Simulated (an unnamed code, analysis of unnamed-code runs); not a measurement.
# Migration in SrBrF (P4/nmm): V_F hop (3.0 Å), charge +1

Wanted: path and barrier of a jump of F in SrBrF (P4/nmm) at charge +1. The case: V_F hop (3.0 Å), in a cell of 48 host atoms with 1 F taken out.

Method: plane-wave PAW DFT, PBEsol; nudged elastic band between two relaxed defect structures at fixed charge in a uniform background, in the unnamed code.

Most raw output is cut from this account.

## 1. The starting structure

The cell holds 47 atoms: 16 Sr, 16 Br and 15 F. Cell: a = 8.352 Å, b = 8.352 Å, c = 14.596 Å, α = 90.0°, β = 90.0°, γ = 90.0°. It derives from SrBrF (space group P4/nmm). Nearest the centre at fractional (0.625, 0.375, 0.500): F35 at 1.48 Å, Sr25 at 2.00 Å, Sr44 at 2.00 Å, Br34 at 2.97 Å, Br39 at 2.97 Å, F11 at 3.30 Å, F24 at 3.30 Å, F47 at 3.30 Å. The cell carries charge +1.

The cell's shortest repeat is 8.4 Å.

## 2. Relaxation of the start point, charge +1

A barrier is counted from a minimum, so both ends are relaxed first. Small random displacements break the symmetry of the ideal sites, so that the defect can distort if it gains by it. The charge of +1 is set by the electron count, and a uniform background keeps the cell neutral.

qp1.start/input.yaml

```yaml
crystal:
  lattice:
    - [8.35173479, 0.0, 0.0]
    - [0.0, 8.35173479, 0.0]
    - [0.0, 0.0, 14.59551862]
  atoms:
    - { symbol: Sr, position: [0.0, 0.25, 0.40715218] }
    - { symbol: Sr, position: [0.25, 0.0, 0.09284782] }
    - { symbol: Br, position: [0.25, 0.0, 0.32318554] }
    - { symbol: Br, position: [0.0, 0.25, 0.17681446] }
    - { symbol: F, position: [0.25, 0.25, 0.0] }
    - { symbol: F, position: [0.0, 0.0, 0.0] }
    - { symbol: Sr, position: [0.0, 0.25, 0.90715218] }
    - { symbol: Sr, position: [0.25, 0.0, 0.59284782] }
[... 35 atom lines left out ...]
    - { symbol: Sr, position: [0.75, 0.5, 0.59284782] }
    - { symbol: Br, position: [0.75, 0.5, 0.82318554] }
    - { symbol: Br, position: [0.5, 0.75, 0.67681446] }
    - { symbol: F, position: [0.75, 0.75, 0.5] }
total_charge: 1
basis:
  ecutwfc: 420
  xc_grid: 2
hamiltonian:
  xc: pbesol
kpoints:
  mp_grid: { grid: [1, 1, 1] }
scf:
  occupations: { method: fixed }
  max_iter: 120
output:
  forces: true
relax:
  f_tol: 0.02
  max_steps: 70
  random_displacement: { amplitude: 0.03, seed: 3835 }
```

The run is started by

```
$ dft run input.yaml --threads 4 --pin off --max-ram 7536MiB --backend cpu --events-out ev --progress --plain --runs-dir out
```

Run time: 10 s. Hardware: 4 threads of Intel Xeon 6975P-C (Granite Rapids), shared host; peak memory 1 GiB; 36 s of CPU time.

Relaxation path:

```
step  energy less that of the first step (eV)  largest force component (eV/Å)
   1                                   0.0000                          1.1863
   2                                  -0.7962                          0.2334
   3                                  -0.8955                          0.0597
   4                                  -0.8995                          0.0078
```

The atoms that moved most (Å, from the sites as typed, ahead of the random displacement, the mean shift of all atoms taken out):

```
atom      dx      dy      dz  length
Sr37   0.000   0.136  -0.148   0.201
Sr20  -0.136   0.000   0.148   0.201
Sr25   0.000  -0.135  -0.148   0.201
Sr44   0.135   0.000   0.148   0.201
Br15   0.125   0.000   0.137   0.185
Br34   0.000   0.125  -0.136   0.185
Br39  -0.125   0.000   0.136   0.185
Br46   0.000  -0.125  -0.136   0.184
```

Neighbours of F35 at the end:

```
atom  distance (Å)
Sr32         2.523
 Sr1         2.523
Sr25         2.537
Sr44         2.537
 F24         2.954
 F36         2.954
 F12         3.028
Br34         3.181
Br39         3.181
```

Read from the output:

| Item | Value |
| --- | --- |
| free energy | -111773.7822 eV |
| r.m.s. move of the farther half of the atoms | 0.03316 Å |
| largest move from the ideal geometry of this structure, a common shift of the far atoms taken out | 0.2040 Å |

The relaxation gained 0.899 eV and ended with a largest force component of 0.0078 eV/Å.

## 3. Relaxation of the end point, charge +1

The end point is relaxed in the same cell and settings, so that the two energies compare. Atoms more than 3.2 Å from the middle of the hop start where the first relaxation left them, the nearer ones on or close to their ideal places, with small random displacements.

qp1.end/input.yaml

```yaml
crystal:
  lattice:
    - [8.35173479, 0.0, 0.0]
    - [0.0, 8.35173479, 0.0]
    - [0.0, 0.0, 14.59551862]
  atoms:
    - { symbol: Sr, position: [2.231e-05, 0.25224346, 0.40856981] }
    - { symbol: Sr, position: [0.2493171, -8.402e-05, 0.09283305] }
[... 8 atom lines left out ...]
    - { symbol: F, position: [0.25638484, 0.25632752, 0.50000189] }
[... 12 atom lines left out ...]
    - { symbol: F, position: [6.62e-06, 0.4999615, 0.50270696] }
    - { symbol: Sr, position: [0.5, 0.25, 0.40715218] }
[... 6 atom lines left out ...]
    - { symbol: Sr, position: [0.74775032, -2.756e-05, 0.59141178] }
[... 1 atom line left out ...]
    - { symbol: Br, position: [0.5, 0.25, 0.67681446] }
    - { symbol: F, position: [0.5, 0.5, 0.5] }
    - { symbol: F, position: [0.50003937, -3.924e-05, 0.49729351] }
    - { symbol: Sr, position: [0.50004367, 0.76618483, 0.39700902] }
[... 1 atom line left out ...]
    - { symbol: Br, position: [0.75, 0.5, 0.32318554] }
[... 4 atom lines left out ...]
    - { symbol: Sr, position: [0.75, 0.5, 0.59284782] }
[... 2 atom lines left out ...]
    - { symbol: F, position: [0.74363879, 0.74356911, 0.50000066] }
total_charge: 1
basis:
  ecutwfc: 420
  xc_grid: 2
hamiltonian:
  xc: pbesol
kpoints:
  mp_grid: { grid: [1, 1, 1] }
scf:
  occupations: { method: fixed }
  max_iter: 120
output:
  forces: true
relax:
  f_tol: 0.02
  max_steps: 70
  random_displacement: { amplitude: 0.01, seed: 3835 }
```

The job ended after 13 s (4 threads; peak memory 1 GiB).

The steps of the relaxation:

```
step  energy less that of the first step (eV)  largest force component (eV/Å)
   1                                   0.0000                          1.2192
   2                                  -0.9657                          0.2578
   3                                  -1.1585                          0.0726
   4                                  -1.1659                          0.0227
   5                                  -1.1664                          0.0022
```

The atoms that moved most (Å, from the sites as typed, ahead of the random displacement, the mean shift of all atoms taken out):

```
atom      dx      dy      dz  length
Sr32   0.020  -0.138   0.169   0.219
 Sr1   0.138  -0.020  -0.168   0.218
Sr37   0.021  -0.137   0.168   0.217
Sr20   0.137  -0.021  -0.168   0.217
Sr44   0.001   0.135   0.148   0.200
Sr25  -0.135  -0.001  -0.148   0.200
Br15  -0.124   0.049  -0.146   0.198
Br46  -0.048   0.124   0.146   0.197
```

Neighbours of F35 at the end:

```
atom  distance (Å)
Sr20         2.523
Sr37         2.523
Sr25         2.537
Sr44         2.537
 F11         2.954
 F47         2.954
 F23         3.028
Br34         3.181
Br39         3.181
```

Read from the output:

```
free energy                                                                                       : -111773.7823 eV
r.m.s. move of the farther half of the atoms                                                      : 0.03333 Å
largest move from the ideal geometry of this structure, a common shift of the far atoms taken out : 0.2044 Å
```

The relaxation gained 1.166 eV and ended with a largest force component of 0.0022 eV/Å. The end lies within 1 meV of the start.

## 4. Nudged elastic band, charge +1

5 movable images are laid between the ends on straight lines. Each image feels the true force across the path and a spring force along it. The highest image is set to climb to the top of the path.

This step: plane-wave PAW DFT, PBEsol; nudged elastic band between two relaxed defect structures at fixed charge in a uniform background.

qp1.neb/input.yaml

```yaml
crystal:
  lattice:
    - [8.35173479, 0.0, 0.0]
    - [0.0, 8.35173479, 0.0]
    - [0.0, 0.0, 14.59551862]
  atoms:
    - { symbol: Sr, position: [0.00041197, 0.25285674, 0.40815719] }
    - { symbol: Sr, position: [0.24970675, 0.00052926, 0.09242043] }
    - { symbol: Br, position: [0.24470255, 0.00056254, 0.32221604] }
    - { symbol: Br, position: [0.0004641, 0.25719194, 0.17991496] }
    - { symbol: F, position: [0.2496976, 0.24976176, -0.0004138] }
    - { symbol: F, position: [0.00046609, 0.00052965, -0.00040848] }
    - { symbol: Sr, position: [0.00046661, 0.24976984, 0.90677035] }
    - { symbol: Sr, position: [0.25268372, 0.0005826, 0.59099013] }
    - { symbol: Br, position: [0.25711132, 0.00055943, 0.8192548] }
    - { symbol: Br, position: [0.00041303, 0.24483346, 0.67696315] }
    - { symbol: F, position: [0.25677449, 0.2569408, 0.49958927] }
    - { symbol: F, position: [0.00039118, 0.00057945, 0.49957908] }
    - { symbol: Sr, position: [0.00040829, 0.74830322, 0.40816973] }
    - { symbol: Sr, position: [0.24993512, 0.50053673, 0.09185296] }
    - { symbol: Br, position: [0.26540063, 0.50057574, 0.33212845] }
    - { symbol: Br, position: [0.00046953, 0.74388658, 0.17992123] }
    - { symbol: F, position: [0.2496945, 0.75130898, -0.00041953] }
    - { symbol: F, position: [0.00047158, 0.50054185, -0.00083642] }
    - { symbol: Sr, position: [0.00046962, 0.75130472, 0.9067688] }
    - { symbol: Sr, position: [0.23418462, 0.50058052, 0.602561] }
    - { symbol: Br, position: [0.24880717, 0.5005405, 0.82269279] }
    - { symbol: Br, position: [0.00042, 0.75631225, 0.6769656] }
    - { symbol: F, position: [0.25679059, 0.74419515, 0.49959346] }
    - { symbol: F, position: [0.00039627, 0.50057478, 0.50229434] }
    - { symbol: Sr, position: [0.50043199, 0.23435038, 0.39659025] }
    - { symbol: Sr, position: [0.75122291, 0.00053328, 0.09241989] }
    - { symbol: Br, position: [0.75616681, 0.00056305, 0.32219958] }
    - { symbol: Br, position: [0.50045505, 0.24891291, 0.17647409] }
    - { symbol: F, position: [0.751237, 0.24976464, -0.00040792] }
    - { symbol: F, position: [0.50046913, 0.00052862, 8.34e-06] }
    - { symbol: Sr, position: [0.50046289, 0.25000271, 0.90732173] }
    - { symbol: Sr, position: [0.74813998, 0.00058572, 0.59099916] }
    - { symbol: Br, position: [0.74380095, 0.00055984, 0.81925886] }
    - { symbol: Br, position: [0.5004161, 0.26553948, 0.66707564] }
    - { symbol: F, position: [0.74402496, 0.25697151, 0.49958121] }
    - { symbol: F, position: [0.50042902, 0.00057404, 0.49688089] }
    - { symbol: Sr, position: [0.50043333, 0.76679811, 0.3965964] }
    - { symbol: Sr, position: [0.7509977, 0.50054263, 0.09186358] }
    - { symbol: Br, position: [0.73547709, 0.50057509, 0.33207778] }
    - { symbol: Br, position: [0.50044751, 0.7521811, 0.17646556] }
    - { symbol: F, position: [0.75124132, 0.75131119, -0.00041331] }
    - { symbol: F, position: [0.50046807, 0.50053807, -0.00042057] }
    - { symbol: Sr, position: [0.50046491, 0.75106883, 0.90730809] }
    - { symbol: Sr, position: [0.76663304, 0.50057634, 0.60258176] }
    - { symbol: Br, position: [0.75210697, 0.50054283, 0.82269787] }
    - { symbol: Br, position: [0.50041687, 0.73561977, 0.66708971] }
    - { symbol: F, position: [0.74402844, 0.74418239, 0.49958804] }
total_charge: 1
basis:
  ecutwfc: 420
  xc_grid: 2
hamiltonian:
  xc: pbesol
kpoints:
  mp_grid: { grid: [1, 1, 1] }
scf:
  occupations: { method: fixed }
  max_iter: 120
output:
  forces: true
neb:
  images: 5
  f_tol: 0.05
  climbing: true
  initial_path: linear
  max_iterations: 45
  order_check: false
  optimiser: fire
  final_atoms:
    - { symbol: Sr, position: [0.01642889, 0.25092466, 0.3966239] }
    - { symbol: Sr, position: [0.25006663, 0.00015805, 0.09245907] }
[... 8 atom lines left out ...]
    - { symbol: F, position: [0.25006679, 0.25093082, 0.49677371] }
[... 8 atom lines left out ...]
    - { symbol: Sr, position: [0.25007205, 0.49857564, 0.59107916] }
[... 3 atom lines left out ...]
    - { symbol: F, position: [-0.00628618, 0.49458331, 0.49959036] }
    - { symbol: Sr, position: [0.48370595, 0.25092585, 0.39662308] }
[... 6 atom lines left out ...]
    - { symbol: Sr, position: [0.75007109, -0.01543453, 0.60254879] }
[... 1 atom line left out ...]
    - { symbol: Br, position: [0.51485574, 0.25092506, 0.66703501] }
    - { symbol: F, position: [0.50641573, 0.49457483, 0.49958435] }
    - { symbol: F, position: [0.50641078, 0.00728323, 0.49957989] }
[... 2 atom lines left out ...]
    - { symbol: Br, position: [0.75007234, 0.486134, 0.33213383] }
[... 4 atom lines left out ...]
    - { symbol: Sr, position: [0.75006911, 0.51728918, 0.6025509] }
[... 2 atom lines left out ...]
    - { symbol: F, position: [0.75005997, 0.75092615, 0.50239741] }
```

Wall time 4.2 min (4 threads); peak memory 3.2 GiB.

Images along the path:

```
image  path (Å)  energy (eV)     F35: x, y, z (Å)
    0     0.000       0.0000  6.214, 2.146, 7.292
    1     0.518       0.1456  5.919, 2.441, 7.292
    2     1.036       0.4339  5.576, 2.784, 7.292
    3     1.554       0.5646  5.222, 3.138, 7.292
    4     2.072       0.4337  4.867, 3.493, 7.292
    5     2.590       0.1451  4.525, 3.836, 7.292
    6     3.109      -0.0001  4.229, 4.131, 7.292
```

Read from the output:

```
free energy      : -111773.2176 eV
barrier forward  : 0.5645 eV
barrier backward : 0.5646 eV
end less start   : -9.64e-5 eV
hop length       : 2.806 Å
```

Track of the atom that was set to move:

```
image  x (Å)  y (Å)  z (Å)  nearest neighbour  distance (Å)
    0  6.214  2.146  7.292                 Sr         2.523
    1  5.919  2.441  7.292                 Sr         2.412
    2  5.576  2.784  7.292                 Sr         2.314
    3  5.222  3.138  7.292                 Sr         2.283
    4  4.867  3.493  7.292                 Sr         2.314
    5  4.525  3.836  7.292                 Sr         2.412
    6  4.229  4.131  7.292                 Sr         2.523
```

The band met its tolerance of 0.05 eV/Å after 19 iterations, with image 3 on top (the start counts as 0). F35, which moves farthest between the ends, has 4 Sr at 2.52 Å nearest at the start and 2 Sr at 2.28 Å at the top.

## 5. Single point at the start point, PBEsol, denser k-mesh

Three single points on a mesh of more k-points (start, top, end) test the sampling. The start is shown; top and end are run alike.

This step: plane-wave PAW DFT, PBEsol; single point of a defect supercell on a structure of the PBEsol path.

qp1.start.mesh/input.yaml

```yaml
crystal:
  lattice:
    - [8.35173479, 0.0, 0.0]
    - [0.0, 8.35173479, 0.0]
    - [0.0, 0.0, 14.59551862]
  atoms:
    - { symbol: Sr, position: [0.00041197, 0.25285674, 0.40815719] }
    - { symbol: Sr, position: [0.24970675, 0.00052926, 0.09242043] }
[... 8 atom lines left out ...]
    - { symbol: F, position: [0.25677449, 0.2569408, 0.49958927] }
[... 8 atom lines left out ...]
    - { symbol: Sr, position: [0.23418462, 0.50058052, 0.602561] }
[... 3 atom lines left out ...]
    - { symbol: F, position: [0.00039627, 0.50057478, 0.50229434] }
    - { symbol: Sr, position: [0.50043199, 0.23435038, 0.39659025] }
[... 6 atom lines left out ...]
    - { symbol: Sr, position: [0.74813998, 0.00058572, 0.59099916] }
[... 1 atom line left out ...]
    - { symbol: Br, position: [0.5004161, 0.26553948, 0.66707564] }
    - { symbol: F, position: [0.74402496, 0.25697151, 0.49958121] }
    - { symbol: F, position: [0.50042902, 0.00057404, 0.49688089] }
[... 2 atom lines left out ...]
    - { symbol: Br, position: [0.73547709, 0.50057509, 0.33207778] }
[... 4 atom lines left out ...]
    - { symbol: Sr, position: [0.76663304, 0.50057634, 0.60258176] }
[... 2 atom lines left out ...]
    - { symbol: F, position: [0.74402844, 0.74418239, 0.49958804] }
total_charge: 1
basis:
  ecutwfc: 420
  xc_grid: 2
hamiltonian:
  xc: pbesol
kpoints:
  mp_grid: { grid: [2, 2, 2], shift: [0.5, 0.5, 0.5] }
scf:
  occupations: { method: fixed }
  max_iter: 120
output:
  forces: true
  eigenvalues: true
checkpoint:
  write: "../qp1.start.mesh.run"
  compress: false
  write_wavefunctions: false
  write_every: 100000
```

Run time: 24 s. Hardware: 4 threads; peak memory 4 GiB.

Numbers from this step:

* free energy: -111774.9926 eV

## 6. Barrier from single points, PBEsol, denser k-mesh

Analysis of the runs above: barrier from PBEsol single points on the PBEsol path.

It gives:

```
barrier forward  : 0.5716 eV
barrier backward : 0.5719 eV
end less start   : -3.20e-4 eV
```

This gives 0.572 eV against the band's 0.565 eV (backward 0.572 against 0.565 eV), so the sampling was enough for this path.

## 7. Outcome

* barrier forward: 0.56 eV
* barrier backward: 0.56 eV
* end less start: 0.00 eV
* hop length: 2.81 Å
* band iterations, as the log counts them: 19
* barrier from single points, PBEsol, denser k-mesh: 0.57 eV

**Reading.** The top of the band lies 0.56 eV above the start and 0.56 eV above the end, which are alike in energy and neighbours. With an assumed prefactor of 1e13 per second it gives one hop a second along this one path at about 220 K; whether such hops link up through the crystal wasn't checked. At the top F35 stands 2.28 Å from its nearest Sr, 0.24 Å closer than at the start. The order of the top as a saddle was not checked for all atoms, so a bent path could be lower. No image-charge correction is applied; it largely cancels along a path if the charge stays localised alike. What this leaves open: periodic copies of the defect are only 8.4 Å apart.

[Logs are printed without paths, hosts, clocks, repeated set-up lines and the standing remarks that a program may print on its own settings, such as how far it seeks lower states.]

[Hosts, paths, dates, database ids (printed as entryN), source tags and the programs' standing remarks are cut or masked in the printed files.]
